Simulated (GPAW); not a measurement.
# Trilayer T-MgBr2: surface electronic structure, part 3 of 3

How far below the vacuum do the levels of trilayer T-MgBr2 lie, and where along the normal do they sit?

GPAW 26.7.0; DFT, PBEsol, PAW datasets of GPAW, plane waves, scalar-relativistic.

So far: The starting structure; Relaxation; Layer-resolved bands, DOS and potential.

### 3. Layer-resolved bands, DOS and potential (continued)

Peaks of A(k,E) at the labelled points: for each region the eleven nearest the zero at most, each over 6 % of that point's highest, and the highest may be left out; weight and spread sum the levels within three half widths or 0.3 eV, so near peaks share levels. Peaks of the spectral function, the first 40 of 95 rows:

| point | weight on | E (eV) | A (1/eV) | weight near the peak | rms spread of levels (eV) |
| --- | --- | --- | --- | --- | --- |
| K | total | -3.07 | 9.253 | 3 | 0.059 |
| K | total | -2.99 | 11.12 | 3 | 0.059 |
| K | total | -2.63 | 14.65 | 7 | 0.186 |
| K | total | -2.49 | 15.86 | 6 | 0.11 |
| K | total | -2.35 | 15.02 | 6 | 0.11 |
| K | total | -1.95 | 8.017 | 3 | 0.091 |
| K | total | -1.83 | 8.837 | 3 | 0.091 |
| K | total | -1.73 | 8.328 | 3 | 0.091 |
| K | total | -0.93 | 13.15 | 4 | 0.113 |
| K | total | -0.69 | 14.06 | 6 | 0.175 |
| K | total | -0.49 | 13.67 | 4 | 0.101 |
| K | top | -2.99 | 2.527 | 0.569 | 0.049 |
| K | top | -2.61 | 1.823 | 1.169 | 0.094 |
| K | top | -2.49 | 3.914 | 1.169 | 0.094 |
| K | top | -2.35 | 3.259 | 1.169 | 0.094 |
| K | top | -1.95 | 1.292 | 0.539 | 0.079 |
| K | top | -1.83 | 2.041 | 0.539 | 0.079 |
| K | top | -0.91 | 2.219 | 0.898 | 0.109 |
| K | top | -0.69 | 3.821 | 1.167 | 0.154 |
| K | top | -0.49 | 1.955 | 0.84 | 0.094 |
| K | top | 6.07 | 1.062 | 0.157 | 0 |
| K | top | 6.37 | 2.218 | 0.504 | 0.141 |
| K | middle | -3.07 | 4.019 | 0.946 | 0.07 |
| K | middle | -2.93 | 2.969 | 0.946 | 0.07 |
| K | middle | -2.63 | 6.559 | 2.158 | 0.199 |
| K | middle | -2.35 | 5.061 | 1.79 | 0.131 |
| K | middle | -1.95 | 3.292 | 0.919 | 0.11 |
| K | middle | -1.73 | 3.018 | 0.919 | 0.11 |
| K | middle | -0.93 | 4.608 | 0.76 | 0.043 |
| K | middle | -0.49 | 5.089 | 0.815 | 0.038 |
| K | middle | 6.07 | 2.528 | 0.396 | 0 |
| K | middle | 6.71 | 2.67 | 0.421 | 0 |
| Γ | total | -3.29 | 6.471 | 2 | 0.132 |
| Γ | total | -3.01 | 6.666 | 3 | 0.229 |
| Γ | total | -2.71 | 6.392 | 1 | 0 |
| Γ | total | -1.01 | 6.569 | 1 | 0 |
| Γ | total | -0.35 | 31.77 | 9 | 0.145 |
| Γ | total | -0.03 | 37.22 | 7 | 0.025 |
| Γ | total | 4.55 | 6.456 | 1 | 0 |
| Γ | total | 4.93 | 6.506 | 1 | 0 |

The planar mean, electrostatic potential oscillates, so the rows of the table below give means over windows of 1 Å about each position, cut where the curve ends. Its maxima inside the range that stand out by 2 % of the span (Å: eV): 8.4: -0.584, 9.7: -0.618, 12.2: 6.89, 14.7: -0.645, 16.0: -0.645, 18.5: 6.89, 21.0: -0.618, 22.2: -0.584. Its minima: 7.6: -10.1, 9.1: -4.09, 10.5: -10.2, 13.9: -10.2, 15.3: -4.10, 16.8: -10.2, 20.1: -10.2, 21.6: -4.09, 23.0: -10.1.

From the valence-band maximum. Planar mean, electrostatic potential against z; means over each step:

| z (Å) | planar mean, electrostatic potential (eV) |
| --- | --- |
| 0 | 7.34 |
| 1 | 7.34 |
| 2 | 7.34 |
| 3 | 7.34 |
| 4 | 7.34 |
| 5 | 7.32 |
| 6 | 6.87 |
| 7 | -0.864 |
| 8 | -4.83 |
| 9 | -2.75 |
| 10 | -3.83 |
| 11 | -2.70 |
| 12 | 6.48 |
| 13 | 2.90 |
| 14 | -6.76 |
| 15 | -2.34 |
| 16 | -2.26 |
| 17 | -5.92 |
| 18 | 5.70 |
| 19 | 5.23 |
| 20 | -6.55 |
| 21 | -2.07 |
| 22 | -2.12 |
| 23 | -6.90 |
| 24 | 3.78 |
| 25 | 7.19 |
| 26 | 7.33 |
| 27 | 7.34 |
| 28 | 7.34 |
| 29 | 7.34 |
| 30 | 7.34 |

The DOS has structure finer than the step of the table below, so its rows give means over 1 eV, whole bins alone (the curve runs from -15.0 to 7.91 eV). Peaks (eV: height): -13.0: 28.3, -2.9: 11.6, -0.5: 23.4, 7.6: 9.73.

The DOS by E, zero at the valence-band maximum; means over each step:

| E (eV) | DOS (states/eV/cell) |
| --- | --- |
| -14 | 1.02 |
| -13 | 11.0 |
| -12 | 4.5e-5 |
| -11 | 0 |
| -10 | 0 |
| -9 | 0 |
| -8 | 0 |
| -7 | 0 |
| -6 | 0 |
| -5 | 0 |
| -4 | 0.180 |
| -3 | 8.84 |
| -2 | 6.07 |
| -1 | 13.7 |
| 0 | 7.26 |
| 1 | 0 |
| 2 | 0 |
| 3 | 0 |
| 4 | 0.00404 |
| 5 | 0.554 |
| 6 | 5.52 |
| 7 | 5.91 |

Electrostatic potential energy averaged over the atom's compensation charge by atom:

| atom | electrostatic potential energy averaged over the atom's compensation charge (eV) |
| --- | --- |
| Br1 | -116 |
| Mg2 | -56 |
| Br3 | -116 |
| Br4 | -116 |
| Mg5 | -56 |
| Br6 | -116 |
| Br7 | -116 |
| Mg8 | -56 |
| Br9 | -116 |

States with weight above 0.08 nearest the zero at K of the zone, within the window kept, -3.5 to 7.6 eV (levels that the program groups as degenerate share a row):

| E (eV) | weight, total | weight, top | weight, middle |
| --- | --- | --- | --- |
| -2.93 | 1.00 | 0.19 | 0.37 |
| -2.62 | 2.00 | 0.20 | 1.00 |
| -2.48 | 2.00 | 0.54 | 0.04 |
| -2.35 | 2.00 | 0.43 | 0.74 |
| -1.95 | 1.00 | 0.14 | 0.47 |
| -1.82 | 1.00 | 0.27 | 0.01 |
| -1.73 | 1.00 | 0.13 | 0.44 |
| -0.92 | 2.00 | 0.33 | 0.73 |
| -0.69 | 2.00 | 0.57 | 0.03 |
| -0.49 | 2.00 | 0.27 | 0.79 |

States with weight above 0.08 nearest the zero at Γ of the zone, within the window kept, -3.5 to 7.6 eV (levels that the program groups as degenerate share a row):

| E (eV) | weight, total | weight, top | weight, middle |
| --- | --- | --- | --- |
| -2.72 | 1.00 | 0.21 | 0.36 |
| -1.00 | 1.00 | 0.18 | 0.31 |
| -0.52 | 1.00 | 0.28 | 0.03 |
| -0.40 | 2.00 | 0.12 | 1.30 |
| -0.36 | 2.00 | 0.48 | 0.02 |
| -0.33 | 2.00 | 0.39 | 0.59 |
| -0.06 | 2.00 | 0.26 | 1.19 |
| -0.05 | 1.00 | 0.13 | 0.39 |
| -0.02 | 2.00 | 0.57 | 0.01 |
| 0.00 | 2.00 | 0.33 | 0.69 |

States with weight above 0.08 nearest the zero at M of the zone, within the window kept, -3.5 to 7.6 eV (levels that the program groups as degenerate share a row):

| E (eV) | weight, total | weight, top | weight, middle |
| --- | --- | --- | --- |
| -1.22 | 1.00 | 0.08 | 0.59 |
| -1.16 | 1.00 | 0.26 | 0.01 |
| -1.10 | 1.00 | 0.19 | 0.35 |
| -1.06 | 1.00 | 0.21 | 0.33 |
| -0.68 | 1.00 | 0.19 | 0.22 |
| -0.61 | 1.00 | 0.26 | 0.07 |
| -0.61 | 1.00 | 0.12 | 0.50 |
| -0.54 | 1.00 | 0.15 | 0.50 |
| -0.46 | 1.00 | 0.27 | 0.01 |
| -0.40 | 1.00 | 0.13 | 0.43 |

The largest force component on a free atom is 0.029 eV/Å, so the atoms are at rest for these settings too.

### 4. Outcome

```yaml
ionisation_potential: 7.34 eV
electron_affinity_kohn_sham: 2.78 eV
```

The valence top of trilayer T-MgBr2 lies 7.34 eV below the vacuum and the lowest empty level 2.78 eV. The gap on the path is nearly direct (the least direct gap, at Γ, is within 0.03 eV). The in-plane lattice is the parent's, not this functional's own, and band edges are sensitive to such strain. The affinity uses the Kohn–Sham gap, which is too small, so the true affinity is lower and the true ionisation potential usually higher.

Measured cost of the runs behind these results (GPAW, PBEsol, MgBr2, 9 atoms, cutoff 420 eV), all on 4 MPI ranks of Intel Xeon 6975P-C (Granite Rapids), shared host:

| run | k-mesh | wall time |
| --- | --- | --- |
| relaxation | 6×6×1 | 2.3 min |
| SCF and bands | 12×12×1 | 5.7 min |

[Logs are printed without paths, hosts, clocks, repeated set-up lines and the standing remarks that a program may print on its own settings, such as how far it seeks lower states.]

[Hosts, paths, dates, database ids (printed as entryN), source tags and the programs' standing remarks are cut or masked in the printed files.]

[Maps of the electrostatic potential energy from the unnamed code leave out the sawtooth potential of an applied field or a dipole correction, so their vacuum need not be flat; work functions include it.]
